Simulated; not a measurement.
# hypothetical Cs2CoO2: which magnetic order is lowest, part 2 of 3

A self-consistent run ends on one state, which hangs on the start. Several orders of hypothetical Cs2CoO2 are therefore started and their energies compared.

Plane-wave spin-polarised DFT; first run at PBEsol with U = 2.1 eV on Co d; each input names its own settings.

So far: Starting point; A first, coarse relaxation; Relaxation. The relaxed cell has a = 4.346, c = 13.685 Å (conventional setting).

**4. Start 1: ferro +**

Level of this step: PBEsol with U = 2.1 eV on Co d; plane-wave spin-polarised DFT, collinear, default PAW files, self-consistent single point.

A self-consistent run from these starting moments shows which magnetic state they lead to.

All moments start parallel, the simplest order.

Contents of input.yaml:

```yaml
crystal:
  lattice:
    - [-2.17289139, 2.17289139, 6.84262496]
    - [2.17289139, -2.17289139, 6.84262496]
    - [2.17289139, 2.17289139, -6.84262496]
  atoms:
    - { symbol: Cs, position: [0.34567431, 0.34567431, 0.0] }
    - { symbol: Cs, position: [0.65432569, 0.65432569, 0.0] }
    - { symbol: Co, position: [0.0, 0.0, 0.0], spin: 3.0 }
    - { symbol: O, position: [0.12528255, 0.12528255, 0.0] }
    - { symbol: O, position: [0.87471745, 0.87471745, 0.0] }
magnetization:
  spin_polarized: true
kpoints:
  mp_grid: { grid: [8, 8, 8] }
hamiltonian:
  xc: pbesol
  hubbard: { sites: [{ species: Co, l: d, u_eff: 2.1 }] }
scf:
  occupations: { method: fermi_dirac, width: 0.02 }
checkpoint:
  write: ground.run
  compress: false
  write_wavefunctions: false
  write_every: 100000
```

Launch:

```sh
> dft run input.yaml --threads 2 --pin off --max-ram 5120MiB --backend cpu --events-out ev --progress --plain --runs-dir out
```

Numbers of over 12 decimals in the logs are rounded to 6 here.

Output:

```text
[...]
Crystal: 5 atoms, lattice volume = 129.229 Å³
Basis set: ecut = 420 eV, 2511 PW (Γ), FFT grids on a1+a3, a2+a3, a3
Bands: 30, of which v1, the nominal top of the filled ones, is band 24 counted from 1 (23 counted from 0)
Symmetry: 16 space group operations
[...]
k-points: 59 of 512
[...]
Starting moments: Σ|m| = 3 μB on 1 of 5 sites
[...]
SCF iter   1: F=—  HF=-17386.263225 eV  |F-HF|=—  |Δ(HF+E_count)|=         —  Δρ=4.63e-2 (↑3.49e-2 ↓4.63e-2)  dr2=7.76e0  dr2_m=2.32e-1  M=2.992 μB ∫|m|=3.169 μB  β_m=0.30  ethr=3.10e-3  ⟨swp⟩=7.5  Hψ=16969  notcnv=0
[...]
SCF iter  15: F=—  HF=-17385.557689 eV  |F-HF|=—  |Δ(HF+E_count)|=   3.76e-4  Δρ=4.75e-4 (↑4.34e-4 ↓4.75e-4)  dr2=1.57e-6  dr2_m=2.45e-4  M=3.000 μB ∫|m|=3.225 μB  β_m=0.30  ethr=2.61e-8  ⟨swp⟩=2.5  Hψ=6128  notcnv=0  defer=194
[...]
spin-set hold released at iteration 15 (site moments' squared step at or under half its running peak, from the soft ceiling on): the magnetisation degrees of freedom join the quasi-Newton model from the next iteration; the mixer history was flushed
SCF iter  16: F=—  HF=-17385.557908 eV  |F-HF|=—  |Δ(HF+E_count)|=   2.19e-4  Δρ=3.97e-4 (↑3.69e-4 ↓3.97e-4)  dr2=1.28e-6  dr2_m=1.73e-4  M=3.000 μB ∫|m|=3.224 μB  β_m=0.59  ethr=3.33e-9  ⟨swp⟩=3.0  Hψ=6800  notcnv=0  defer=194
[...]
SCF iter  21: F=-17385.558207 eV  HF=-17385.558207 eV  |F-HF|=8.19e-10  |Δ(HF+E_count)|=   7.15e-9  Δρ=8.67e-7 (↑6.63e-7 ↓8.67e-7)  dr2=2.12e-9  dr2_m=1.78e-10  M=3.000 μB ∫|m|=3.219 μB  ethr=1.40e-10  ⟨swp⟩=1.0  Hψ=8453  notcnv=0
SCF 1 converged in 21 iterations: F = -17385.558207 eV  dr2 = 2.12e-9
[...]
Symmetry: 8 space group operations
k-points: 95 of 512
[...]
SCF iter   1: F=—  HF=-17385.114385 eV  |F-HF|=—  |Δ(HF+E_count)|=         —  Δρ=1.23e-2 (↑1.74e-6 ↓1.23e-2)  dr2=1.11e-1  dr2_m=4.45e-2  M=3.000 μB ∫|m|=3.211 μB  ethr=2.13e-6  ⟨swp⟩=1.1  Hψ=44718  notcnv=0
[...]
SCF iter   7: F=-17385.558207 eV  HF=-17385.558207 eV  |F-HF|=5.35e-9  |Δ(HF+E_count)|=  5.82e-11  Δρ=1.48e-6 (↑1.48e-6 ↓1.19e-6)  dr2=5.04e-9  dr2_m=1.06e-10  M=3.000 μB ∫|m|=3.219 μB  ethr=1.10e-11  ⟨swp⟩=1.1  Hψ=20213  notcnv=0
SCF 2 converged in 7 iterations: F = -17385.558207 eV  dr2 = 5.04e-9
SCF iter   1: F=—  HF=-17385.113876 eV  |F-HF|=—  |Δ(HF+E_count)|=         —  Δρ=1.22e-2 (↑1.73e-6 ↓1.22e-2)  dr2=1.10e-1  dr2_m=4.43e-2  M=3.000 μB ∫|m|=3.212 μB  ethr=2.13e-6  ⟨swp⟩=1.1  Hψ=44661  notcnv=0
[...]
SCF iter   7: F=-17385.558207 eV  HF=-17385.558207 eV  |F-HF|=1.07e-9  |Δ(HF+E_count)|=  1.06e-10  Δρ=5.70e-7 (↑5.70e-7 ↓5.61e-7)  dr2=1.24e-9  dr2_m=1.13e-10  M=3.000 μB ∫|m|=3.219 μB  ethr=2.58e-12  ⟨swp⟩=1.2  Hψ=19847  notcnv=0
SCF 3 converged in 7 iterations: F = -17385.558207 eV  dr2 = 1.24e-9
SCF iter   1: F=—  HF=-17384.905193 eV  |F-HF|=—  |Δ(HF+E_count)|=         —  Δρ=6.03e-2 (↑1.87e-2 ↓6.03e-2)  dr2=1.95e0  dr2_m=1.46e0  M=2.033 μB ∫|m|=2.192 μB  ethr=2.13e-6  ⟨swp⟩=1.1  Hψ=27770  notcnv=0
[...]
SCF iter   6: F=-17385.558207 eV  HF=-17385.558207 eV  |F-HF|=9.06e-10  |Δ(HF+E_count)|=  6.55e-11  Δρ=3.58e-6 (↑3.58e-6 ↓2.69e-6)  dr2=5.93e-9  dr2_m=8.69e-9  M=3.000 μB ∫|m|=3.219 μB  ethr=1.26e-11  ⟨swp⟩=1.1  Hψ=13990  notcnv=0
SCF 4 converged in 6 iterations: F = -17385.558207 eV  dr2 = 5.93e-9
an SCF from another whole filling of 1 corrected shell (1 electron), with 8 of the crystal's symmetry operations given up (95 k-points in place of 59), reached no lower state that the run goes on to. This is no proof of a minimum. Whole fillings of corrected shells: 3 of 3 tried, 0 with no close
k-points: 78 of 512
[...]
SCF iter   2: F=-17385.558207 eV  HF=-17385.558207 eV  |F-HF|=4.06e-9  |Δ(HF+E_count)|=   1.09e-7  Δρ=2.67e-6 (↑2.46e-6 ↓2.67e-6)  dr2=6.85e-9  dr2_m=3.74e-9  M=3.000 μB ∫|m|=3.219 μB  ethr=2.13e-10  ⟨swp⟩=2.0  Hψ=20437  notcnv=0
an SCF along what the orbitals of the run's state read of its open shells (or to have them read: on a GPU, or by another smearing), with 8 of the crystal's symmetry operations given up (78 k-points in place of 59), reached no lower state that the run goes on to. This is no proof of a minimum
SCF converged after 21 iterations
an eigenvalue changed by more than its tolerance at an iteration that met the thresholds in force, so the SCF went on 1 time: the last check found none over its tolerance
Magnetization: 3.0000 μB (25.0000 up, 22.0000 down)
Absolute magnetization: 3.2195 μB (∫|ρ↑−ρ↓|, with the PAW one-centre terms)
[...]
Per-site moments (μB) at R_I (Å): [(0.000762526, 1.244148), (0.000762526, 1.244148), (2.128630, 0.707241), (0.241024, 0.707241), (0.241024, 0.707241)]
Free energy (F): -17385.558207 eV
[...]
Internal energy: -17385.558207 eV  (E = F + TS)
E sigma→0 (E₀):  -17385.558207 eV
Fermi energy:    6.172136 eV
[...]
Occupation matrices written to <dir>
```

The job ended after 4.8 min (2 threads of Arm Neoverse V2, shared host; peak memory 1.9 GiB).

Reading the cycles: dr2 is the Hartree energy of the density residual (eV), the measure of convergence; HF is the Harris–Foulkes estimate of the energy, which meets the free energy F at convergence.

Site moment by atom:

| atom | site moment (μB) |
| --- | --- |
| Cs1 | 0.00 |
| Cs2 | 0.00 |
| Co3 | 2.13 |
| O4 | 0.24 |
| O5 | 0.24 |

The run ends ferromagnetic, with moments up to 2.13 μB.

**5. Start 2: antiferro q=(0,0,1/2) +−**

Wavevectors q are in fractions of the reciprocal vectors of the first cell as typed.

Now an order with opposed moments, at the same cutoff and smearing.

To compare like with like, the orbital state of the lowest run so far is carried over.

The cell is doubled to 10 atoms to hold this order.

Contents of input.yaml:

```yaml
crystal:
  lattice:
    - [-2.17289139, 2.17289139, 6.84262496]
    - [2.17289139, -2.17289139, 6.84262496]
    - [4.34578278, 4.34578278, -13.68524992]
  atoms:
    - { symbol: Cs, position: [0.34567431, 0.34567431, 0.0] }
    - { symbol: Cs, position: [0.34567431, 0.34567431, 0.5] }
    - { symbol: Cs, position: [0.65432569, 0.65432569, 0.0] }
    - { symbol: Cs, position: [0.65432569, 0.65432569, 0.5] }
    - { symbol: Co, position: [0.0, 0.0, 0.0], spin: 3.0 }
    - { symbol: Co, position: [0.0, 0.0, 0.5], spin: -3.0 }
    - { symbol: O, position: [0.12528255, 0.12528255, 0.0] }
    - { symbol: O, position: [0.12528255, 0.12528255, 0.5] }
    - { symbol: O, position: [0.87471745, 0.87471745, 0.0] }
    - { symbol: O, position: [0.87471745, 0.87471745, 0.5] }
magnetization:
  spin_polarized: true
kpoints:
  mp_grid: { grid: [8, 8, 4] }
hamiltonian:
  xc: pbesol
  hubbard:
    occupation_matrices:
      a2_more:
        matrix:
          - [0.8412, 0.0, 0.0, 0.0, 0.0]
          - [0.0, 0.9964, 0.0, 0.0, 0.0]
          - [0.0, 0.0, 0.9964, 0.0, 0.0]
          - [0.0, 0.0, 0.0, 0.998, 0.0]
          - [0.0, 0.0, 0.0, 0.0, 0.9978]
      a2_less:
        matrix:
          - [0.7431, 0.0, 0.0, 0.0, 0.0]
          - [0.0, 0.3406, 0.0, 0.0, 0.0]
          - [0.0, 0.0, 0.3406, 0.0, 0.0]
          - [0.0, 0.0, 0.0, 0.0093, 0.0]
          - [0.0, 0.0, 0.0, 0.0, 0.9921]
    sites:
      - { site: 4, l: d, u_eff: 2.1, starting_ns: [{ spin: up, occupation_matrix: a2_more }, { spin: down, occupation_matrix: a2_less }] }
      - { site: 5, l: d, u_eff: 2.1, starting_ns: [{ spin: up, occupation_matrix: a2_less }, { spin: down, occupation_matrix: a2_more }] }
scf:
  occupations: { method: fermi_dirac, width: 0.02 }
  lower_state_search: "off"
checkpoint:
  write: ground.run
  compress: false
  write_wavefunctions: false
  write_every: 100000
output:
  write_density: true
  write_potential: true
  elf: true
  volumetric_format: npy
```

Output:

```text
[...]
Crystal: 10 atoms, lattice volume = 258.457 Å³
Basis set: ecut = 420 eV, 5045 PW (Γ)
Bands: 60, of which v1, the nominal top of the filled ones, is band 47 counted from 1 (46 counted from 0)
Symmetry: 8 space group operations
[...]
k-points: 55 of 256
[...]
Starting moments: Σ|m| = 6 μB on 2 of 10 sites
Starting magnetic order: antiferromagnet; a translation exchanges its spin sublattices: spin-degenerate at every k-point
[...]
SCF iter   1: F=—  HF=-34773.486971 eV  |F-HF|=—  |Δ(HF+E_count)|=         —  Δρ=4.29e-2 (↑4.29e-2 ↓4.29e-2)  dr2=1.59e1  dr2_m=6.75e-1  M=0.000 μB ∫|m|=6.232 μB  β_m=0.30  ethr=3.10e-3  ⟨swp⟩=8.2  Hψ=14972  notcnv=0  defer=38
[...]
SCF iter   8: F=—  HF=-34771.096725 eV  |F-HF|=—  |Δ(HF+E_count)|=   8.28e-3  Δρ=6.94e-4 (↑6.94e-4 ↓6.94e-4)  dr2=8.36e-4  dr2_m=8.34e-4  M=0.000 μB ∫|m|=6.387 μB  β_m=0.30  ethr=1.82e-6  ⟨swp⟩=2.0  Hψ=5579  notcnv=0  defer=387
[...]
spin-set hold released at iteration 8 (site moments contracting): the magnetisation degrees of freedom join the quasi-Newton model from the next iteration; the mixer history was flushed
SCF iter   9: F=—  HF=-34771.100978 eV  |F-HF|=—  |Δ(HF+E_count)|=   4.25e-3  Δρ=6.65e-4 (↑6.65e-4 ↓6.65e-4)  dr2=2.22e-4  dr2_m=9.65e-4  M=0.000 μB ∫|m|=6.386 μB  β_m=0.65  ethr=8.89e-7  ⟨swp⟩=2.0  Hψ=5442  notcnv=0  defer=387
[...]
SCF iter  15: F=-34771.106130 eV  HF=-34771.106130 eV  |F-HF|=2.03e-8  |Δ(HF+E_count)|=   7.41e-8  Δρ=2.07e-6 (↑2.07e-6 ↓2.07e-6)  dr2=2.94e-8  dr2_m=8.54e-10  M=0.000 μB ∫|m|=6.385 μB  ethr=1.06e-10  ⟨swp⟩=15.9  Hψ=14415  notcnv=0
SCF 1 converged in 15 iterations: F = -34771.106130 eV  dr2 = 2.94e-8
[...]
SCF converged after 15 iterations
Magnetization: 0.0000 μB (47.0000 up, 47.0000 down)
Absolute magnetization: 6.3858 μB (∫|ρ↑−ρ↓|, with the PAW one-centre terms)
[...]
Per-site moments (μB) at R_I (Å): [(0.000204182, 1.244148), (-0.000204182, 1.244148), (0.000204182, 1.244148), (-0.000204182, 1.244148), (2.127153, 0.707241), (-2.127153, 0.707241), (0.240498, 0.707241), (-0.240498, 0.707241), (0.240498, 0.707241), (-0.240498, 0.707241)]
Free energy (F): -34771.106130 eV
[...]
Internal energy: -34771.106130 eV  (E = F + TS)
E sigma→0 (E₀):  -34771.106130 eV
Fermi energy:    6.069738 eV
[...]
--- Specified on-site occupations, and those of the state reported ---
  electrons in the specified blocks: 14.5110 specified, 14.5080 found
  site 4 (l=d) ↓: largest change of an orbital's occupation 0.0060; electrons 2.4257 specified, 2.4241 found; spectral distance 0.0073
  site 5 (l=d) ↑: largest change of an orbital's occupation 0.0060; electrons 2.4257 specified, 2.4241 found; spectral distance 0.0073
[...]
--- Band table (eV; the first three rows and the last of 110) ---
  k-point 0 ↑: bands = [... 43 lower, 4.4065, 5.2903, 5.3476, 5.4122, 6.7802, 7.5760, 7.5815, 8.3229, ... 9 higher]
  k-point 1 ↑: bands = [... 43 lower, 4.3980, 5.0879, 5.3097, 5.3374, 6.7820, 7.4723, 7.5678, 8.6404, ... 9 higher]
  k-point 2 ↑: bands = [... 43 lower, 4.3828, 4.8977, 5.2344, 5.3282, 6.7831, 7.3892, 7.5569, 8.8864, ... 9 higher]
  k-point 54 ↓: bands = [... 43 lower, 4.4519, 4.9134, 5.0507, 5.2213, 6.7697, 7.3704, 7.5491, 9.1624, ... 9 higher]
Occupation matrices written to <dir>
```

Run time: 40 s. Hardware: 2 threads; peak memory 1.6 GiB.

Site moment by atom:

| atom | site moment (μB) |
| --- | --- |
| Cs1 | 0.00 |
| Cs2 | 0.00 |
| Cs3 | 0.00 |
| Cs4 | 0.00 |
| Co5 | 2.13 |
| Co6 | -2.13 |
| O7 | 0.24 |
| O8 | -0.24 |
| O9 | 0.24 |
| O10 | -0.24 |

The run ends antiferromagnetic, with moments up to 2.13 μB, 1.03 meV an atom above the first run in free energy.

**6. Order 3, typed as antiferro q=(0,1/2,0) +−**

A self-consistent run from these starting moments shows which magnetic state they lead to.

The shells start from the occupation matrices of the lowest run so far, in the hope that the orders share one orbital state.

This order needs a doubled cell of 10 atoms.

This run holds the same structure in another cell (b 7.501 → 15.002 Å, c 15.002 → 7.501 Å).

input.yaml, the sections that differ from step 5:

```yaml
crystal:
  lattice:
    - [-2.17289139, 2.17289139, 6.84262496]
    - [4.34578278, -4.34578278, 13.68524992]
    - [2.17289139, 2.17289139, -6.84262496]
  atoms:
    - { symbol: Cs, position: [0.34567431, 0.172837155, 0.0] }
    - { symbol: Cs, position: [0.34567431, 0.672837155, 0.0] }
    - { symbol: Cs, position: [0.65432569, 0.327162845, 0.0] }
    - { symbol: Cs, position: [0.65432569, 0.827162845, 0.0] }
    - { symbol: Co, position: [0.0, 0.0, 0.0], spin: 3.0 }
    - { symbol: Co, position: [0.0, 0.5, 0.0], spin: -3.0 }
    - { symbol: O, position: [0.12528255, 0.062641275, 0.0] }
    - { symbol: O, position: [0.12528255, 0.562641275, 0.0] }
    - { symbol: O, position: [0.87471745, 0.437358725, 0.0] }
    - { symbol: O, position: [0.87471745, 0.937358725, 0.0] }
kpoints:
  mp_grid: { grid: [8, 4, 8] }
# magnetization, hamiltonian, scf, checkpoint: as in step 5
# output: removed
```

Output:

```text
[...]
Crystal: 10 atoms, lattice volume = 258.457 Å³
Basis set: ecut = 420 eV, 5057 PW (Γ), FFT grids on a1+a3, a2+2a3, a3
Bands: 60, of which v1, the nominal top of the filled ones, is band 47 counted from 1 (46 counted from 0)
Symmetry: 4 space group operations
[...]
k-points: 78 of 256
[...]
Starting moments: Σ|m| = 6 μB on 2 of 10 sites
[...]
Free energy (F): -34771.120433 eV
[...]
Internal energy: -34771.120433 eV  (E = F + TS)
E sigma→0 (E₀):  -34771.120433 eV
Fermi energy:    6.087890 eV
[...]
--- Specified on-site occupations, and those of the state reported ---
  electrons in the specified blocks: 14.5110 specified, 14.5133 found
[...]
Occupation matrices written to <dir>
[key lines of the parts left out:]
SCF converged after 21 iterations
Magnetization: 0.0000 μB (47.0000 up, 47.0000 down)
```

Run time: 65 s. Hardware: 2 threads; peak memory 1.9 GiB; 2.2 min of CPU time.

Site moment by atom:

| atom | site moment (μB) |
| --- | --- |
| Cs1 | 0.00 |
| Cs2 | 0.00 |
| Cs3 | 0.00 |
| Cs4 | 0.00 |
| Co5 | 2.13 |
| Co6 | -2.13 |
| O7 | 0.24 |
| O8 | -0.24 |
| O9 | -0.24 |
| O10 | 0.24 |

The run ends antiferromagnetic, with moments up to 2.13 μB, 0.402 meV an atom below the first run in free energy.

(Continued in part 3 of 3.)

[Logs and program files are shortened in this print: banners, set-up blocks, solver, clock and traceback lines can be left out without a mark of their own.]

[Logs are printed without paths, hosts, clocks, repeated set-up lines and the standing remarks that a program may print on its own settings, such as how far it seeks lower states.]

[Hosts, paths, dates, database ids (printed as entryN), source tags and the programs' standing remarks are cut or masked in the printed files.]

[Where a cell is said to come from a database of computed structures, the database is the Materials Project.]
